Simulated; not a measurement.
# V_Ga-Bi_N in GaN (F-43m), charge −2, part 2 of 2

How does the lattice of GaN (F-43m) respond to V_Ga-Bi_N at charge −2, and which states lie at the filling edge? The model is a cell of 54 host atoms with 1 site emptied and Bi put on another atom's site.

Plane-wave PAW DFT, r2SCAN; relaxation and single points of a defect supercell at fixed charge in a uniform background.

So far: Starting point; Relaxation, r2SCAN.

## (3) Levels and charges at this geometry

Level of this step: plane-wave PAW DFT, r2SCAN; single point of a charged defect supercell on the structure relaxed with r2SCAN; PAW set soft_1.

This run also reports how far each state near the gap is spread, and the spin density at the nuclei.

The input, qm2_M1.point/input.yaml:

```yaml
crystal:
  checkpoint: "../qm2_M1.relax.run"
  host: checkpoint
total_charge: -2
basis:
  ecutwfc: 500
  xc_grid: 2
hamiltonian:
  xc: r2scan
  pseudopotentials: { kind: paw, paw: { folder: soft_1 } }
kpoints:
  mp_grid: { grid: [2, 2, 2], shift: [0.5, 0.5, 0.5] }
magnetization:
  spin_polarized: true
  initial_magnetization: 1
  spin_locking: { lock_magnetization: hard }
scf:
  occupations: { method: fixed }
  max_iter: 80
output:
  forces: true
  eigenvalues: true
  charged_corrections:
    epsilon: 6.0
    static_epsilon: 10.56
    defect_position: [0.375, 0.541667, 0.708333]
  eigenstates: { localisation: true }
  populations: true
  efg: {}
checkpoint:
  read: "../qm2_M1.relax.run"
  write: "../qm2_M1.point.run"
  compress: false
  write_wavefunctions: false
  write_every: 100000
```

Run with:

```bash
dft run input.yaml --threads 4 --pin off --max-ram 15073MiB --backend cpu --events-out ev --progress --plain --runs-dir out
```

Numbers of over 12 decimals in the logs are rounded to 6 here.

Output:

```text
[...]
crystal.checkpoint: the structure is that of <dir>, a `relax` run, at its step 17: its result, under r2scan at a charge of -2 e; 53 atoms read, 0 with a starting moment; crystal.structure_sha256 for this input is
Bi: output.efg is read without spin–orbit coupling, which moves field gradients at and beside such atoms by some per cent and up to a factor of two; PAW files take it under magnetization.noncollinear and magnetization.spin_orbit
[...]
Crystal: 53 atoms, lattice volume = 614.353 Å³
Basis set: ecut = 500 eV, 15593 PW (Γ), exchange–correlation on 144×144×144 points (8 copies of the dense FFT grid, shifted against one another)
Bands: 296, of which v1, the nominal top of the filled ones, is band 243 counted from 1 (242 counted from 0)
Symmetry: 1 space group operations
[...]
k-points: 4 of 8 (time reversal used)
[...]
Stability of the state it starts from, as read at its close in the collinear treatment: not read, because the mixer in use, unlike msr1, does not test its closes by its own steps (another_mixer); its run was given moments
Starting moments: Σ|m| = 1 μB on 53 of 53 sites; this step starts from the density that it was given
[...]
SCF iter   1: F=—  HF=-120969.106665 eV  |F-HF|=—  |Δ(HF+E_count)|=         —  Δρ=5.29e-7 (↑5.29e-7 ↓5.28e-7)  dr2=4.62e-9  dr2_τ=2.54e-11  dr2_m=1.08e-11  M=1.000 μB ∫|m|=1.165 μB  β_m=1.20  ethr=3.02e-12  ⟨swp⟩=3.1  Hψ=5855  notcnv=0
[...]
SCF iter   2: F=-120969.106665 eV  HF=-120969.106665 eV  |F-HF|=2.36e-9  |Δ(HF+E_count)|=   2.14e-9  Δρ=4.16e-7 (↑4.13e-7 ↓4.16e-7)  dr2=2.94e-9  dr2_τ=1.50e-11  dr2_m=1.90e-12  M=1.000 μB ∫|m|=1.165 μB  ethr=1.00e-12  ⟨swp⟩=2.0  Hψ=4119  notcnv=0
SCF 1 converged in 2 iterations: F = -120969.106665 eV  dr2 = 2.94e-9
[...]
this state was not tested for a lower state beside it, because the mixer in use, unlike msr1, does not test its closes by its own steps (another_mixer; see scf.mixing.algorithm and scf.lower_state_search)
SCF converged after 2 iterations
Magnetization: 1.0000 μB (243.0000 up, 242.0000 down)
Absolute magnetization: 1.1617 μB (∫|ρ↑−ρ↓|, with the PAW one-centre terms)
[...]
Per-site moments (μB) at R_I (Å): [(-8.402773295702251e-6, 0.802633), (-0.000506782, 0.805168), (-3.0525943436303394e-5, 0.802576), [... 50 left out ...]
Free energy (F): -120969.106665 eV
[...]
Internal energy: -120969.106665 eV  (E = F + TS)
E sigma→0 (E₀):  -120969.106665 eV
Fermi energy:    11.860835 (↑ 11.762538, ↓ 11.860835) eV
[...]
--- Forces (eV/Å), atoms counted from 1 ---
  atom   1  Ga    -0.00119215    -0.00036645     0.00019927
  atom   2  N     -0.00054370     0.00030048     0.00101117
  [... 15 atoms left out ...]
  atom  18  N     -0.01240029     0.01363376     0.00294405
  [... 6 atoms left out ...]
  atom  25  Ga    -0.00024096    -0.00059630    -0.00357775
  [... 3 atoms left out ...]
  atom  29  Ga     0.00495488     0.00594928     0.00201830
  atom  30  Bi     0.00882881    -0.01379004     0.00574204
  atom  31  Ga    -0.00529058    -0.00369074    -0.00015920
  [... 2 atoms left out ...]
  atom  34  N      0.00375260     0.01098389    -0.00979750
  atom  35  N      0.00576453     0.00282432     0.00411359
  [... 10 atoms left out ...]
  atom  46  Ga    -0.00163105     0.00147203     0.00410591
  [... 3 atoms left out ...]
  atom  50  Ga    -0.00221382    -0.00015314     0.00609224
  [... 1 atom left out ...]
  atom  52  Ga    -0.00081896    -0.00360192    -0.00395121
  [... 1 atom left out ...]
  max |Σ_I F_I| component: 2.67e-3 eV/Å
--- PAW observables at the nuclei: V_zz in 10²¹ V/m², potentials from the cell's mean, atoms counted from 1 ---
  [... 34 lines on atoms farther from the defect left out ...]
  atom  18  N  V_zz =    -3.503934   η = 0.0339   by run symmetry: allowed
            electrostatic potential = -519.289809 V   contact ρ = 1413.102611 e/Å³   contact ρ_s (e/Å³): all electrons +0.394579, valence +0.524323
  [... 12 lines on atoms farther from the defect left out ...]
  atom  25  Ga V_zz =    -3.708758   η = 0.9230   by run symmetry: allowed
[...]
atom  29  Ga V_zz =    +3.631376   η = 0.9924   by run symmetry: allowed
[...]
atom  30  Bi V_zz =   +70.681426   η = 0.1362   by run symmetry: allowed
[...]
atom  31  Ga V_zz =    -3.843923   η = 0.4317   by run symmetry: allowed
[...]
atom  34  N  V_zz =    -3.002348   η = 0.0736   by run symmetry: allowed
[...]
atom  35  N  V_zz =    -2.798716   η = 0.0957   by run symmetry: allowed
[...]
atom  46  Ga V_zz =    -4.301038   η = 0.5127   by run symmetry: allowed
[...]
atom  50  Ga V_zz =    -3.964106   η = 0.4658   by run symmetry: allowed
[...]
atom  52  Ga V_zz =    -3.804193   η = 0.4731   by run symmetry: allowed
[...]
--- Charged-cell corrections in eV (Makov–Payne, q = -2.000 e, ε = 6.000 of the electrons, 10.560 with the ions) ---
[...]
E_corr1          = +1.630788  (monopole, q²α_M/2εL)
  F Makov-Payne    = n/a  (the rows are of the electrons' constant alone; dft place-levels tells what screens the charge)
[...]
--- Band table (eV; the first three rows and the last of 8) ---
[...]
[... further k-points left out ...]
--- Löwdin populations: 53 sites ---
  site symbol       q [e]    m [muB]
     0     Ga     12.1879    -0.0002
     1      N      5.8251    -0.0005
  [... 15 atoms left out ...]
    17      N      5.8753     0.1194
  [... 6 atoms left out ...]
    24     Ga     12.5265     0.0833
  [... 3 atoms left out ...]
    28     Ga     12.5240     0.0940
    29     Bi     14.4041     0.1838
    30     Ga     12.2009    -0.0036
  [... 2 atoms left out ...]
    33      N      5.8663     0.1477
    34      N      5.8650     0.1377
  [... 10 atoms left out ...]
    45     Ga     12.5428     0.0546
  [... 3 atoms left out ...]
    49     Ga     12.2019    -0.0048
  [... 1 atom left out ...]
    51     Ga     12.2015    -0.0044
  [... 1 atom left out ...]
  spilling = 0.001884 (of n_electrons = 485.000000)
```

It took 94 s on 4 threads of Arm Neoverse V2, shared host; peak memory 4.8 GiB; 5.7 min of CPU time.

States next to the filling edge at the first k-point, on the run's own zero (eigenstates.tsv). The participation number counts the atoms that a state is spread over, of 53; bands count from 0.

```
spin  band  energy (eV)  occupation  participation  largest share on  share
down   236        9.260        1.00           11.6               N35   0.24
down   237        9.332        1.00           28.2               N18   0.06
down   238        9.446        1.00           30.6               N35   0.08
down   239        9.636        1.00           10.5               N18   0.19
down   240       11.414        1.00           11.0              Bi30   0.19
down   241       11.861        1.00            9.9              Bi30   0.21
down   242       12.307        0.00           11.0              Bi30   0.18
down   243       12.706        0.00           50.2               N35   0.03
down   244       14.219        0.00           47.4              Ga46   0.04
down   245       14.241        0.00           46.7              Ga25   0.04
down   246       14.295        0.00           48.1              Ga29   0.04
  up   237        9.266        1.00           22.9               N18   0.10
  up   238        9.418        1.00           31.6               N35   0.06
  up   239        9.520        1.00           15.6               N18   0.14
  up   240       11.176        1.00           10.1              Bi30   0.19
  up   241       11.642        1.00            9.8              Bi30   0.22
  up   242       11.762        1.00           10.1              Bi30   0.18
  up   243       12.666        0.00           51.1               N10   0.03
  up   244       14.166        0.00           45.1              Ga25   0.05
  up   245       14.188        0.00           45.7              Ga25   0.04
  up   246       14.284        0.00           48.1              Ga29   0.04
  up   247       14.332        0.00           47.3               Ga3   0.03
```

Valence electrons by atom (Löwdin), nearest atoms first, with the excess over far atoms of the same element, which can also hold differences between inequivalent host sites (the log counts sites from 0):

```
atom  distance from the centre (Å)  electrons  excess
Bi30                          0.13     14.404       -
Ga46                          2.48     12.543   0.352
Ga25                          2.50     12.526   0.336
Ga29                          2.51     12.524   0.333
 N35                          2.60      5.865   0.039
 N34                          2.62      5.866   0.040
 N18                          2.65      5.875   0.049
Ga52                          3.32     12.201   0.011
```

The largest moments in the atoms' spheres: N34 0.12, N35 0.11, Bi30 0.10, N18 0.09, N20 0.04, N41 0.04 μB.

Isotropic hyperfine couplings from the contact spin densities (Fermi contact term with core polarisation, no dipolar part), the largest:

```
atom  isotope  distance from the centre (Å)  contact spin density (e/Å³)  A (MHz)
Bi30    209Bi                          0.13                          106  11432.6
Ga29     69Ga                          2.51                         1.81    288.1
Ga25     69Ga                          2.50                         1.41    224.5
Ga46     69Ga                          2.48                        0.571     91.0
 Ga5     69Ga                          3.99                       -0.197    -31.4
 N35      14N                          2.60                        0.621     29.8
 N34      14N                          2.62                        0.569     27.2
Ga33     69Ga                          3.33                       -0.152    -24.3
Ga50     69Ga                          3.32                       -0.151    -24.1
Ga52     69Ga                          3.32                       -0.148    -23.6
```

From the caveats of place-levels on the r2SCAN run of this state at a 2×2×2 shifted mesh, each cut to its opening words:

- charge −2 (1 μB): it parts from the run at its places by a charge that spreads by about 1.4 Å along one vector (1.3 Å or more is wide), by its potential at epsilon 6, taken for [...]
- charge −2 (1 μB): a band-filling correction moves a carrier to the host's band edge, which changes its energy by -0.479 eV
- charge −2 (1 μB): its alignment with the host at atomic sites is doubtful: the mean over the far sites moves by +0.0545 eV from their farther parts to their nearer, more than [...]
- charge −2 (1 μB): its displacements don't fall off away from the defect: farther atoms stand 0.025 Å off the host's places
- charge −2 (1 μB): filled levels lie above empty ones at the fixed electron count
- charge −2 (1 μB): flagged: stability check not made

## (4) Summary of results

```yaml
charge: −2
total_moment: 1.00 μB, locked in the input
energy_gained_in_the_first_finished_relaxation_of_this_state_as_set_up: 13.89 eV, from the randomly displaced start
largest_displacement_from_the_ideal_sites: 1.10 Å
atoms_nearest_to_the_centre: Bi 0.13, Ga 2.48, Ga 2.50, Ga 2.51, N 2.60, N 2.62, N 2.65 Å
states_at_the_filling_edge: highest filled above lowest empty
largest_moment_in_an_atom_s_sphere: 0.12 μB on N34; 1 other comes within a tenth of that
```

What this shows: At charge −2 the cell relaxes by 13.89 eV from its start (a figure that depends in part on that start) in its first finished relaxation; after the last one (r2SCAN) atoms stand up to 1.10 Å from the ideal sites. place-levels (r2SCAN) holds charge −2 at 1 μB, and puts (−1/−2) at 2.53 eV (with band filling) (no change of the lowest state) and (−2/−3) at 2.17 eV (with band filling) (no change of the lowest state) above the valence top, with a gap of 2.17 eV. The energy fell by 13.894 eV from the randomly displaced start; against the sites as typed, Bi30 ends farthest off, by 1.10 Å, once the mean shift is taken out. Against a neutral run at the same places, place-levels reads the difference in charge as wide (1.40 Å where it is widest against the cell, wide from 1.35 Å); the carrier so read can be that of either run. Under r2SCAN at a 2×2×2 shifted mesh, the highest filled level lies above the lowest empty one, over k-points or spin channels, which fixed occupations don't describe. Under r2SCAN at a 2×2×2 shifted mesh, the place-levels run that reads this state adds a band-filling term of -0.48 eV, which it does where it finds carriers beyond a band edge of the host. Keep in mind: r2SCAN makes the gap too small and tends to spread out bound carriers; spin–orbit coupling, which can matter with heavy atoms, is left out.

[Logs are printed without paths, hosts, clocks, repeated set-up lines and the standing remarks that a program may print on its own settings, such as how far it seeks lower states.]

[Hosts, paths, dates, database ids (printed as entryN), source tags and the programs' standing remarks are cut or masked in the printed files.]

[A defect's name tells the site on which it was built; relaxed atoms can leave that site.]

[For some hosts the program warned that the k-mesh of the response run may be too coarse for force constants and the static dielectric constant; such warnings are not shown here.]
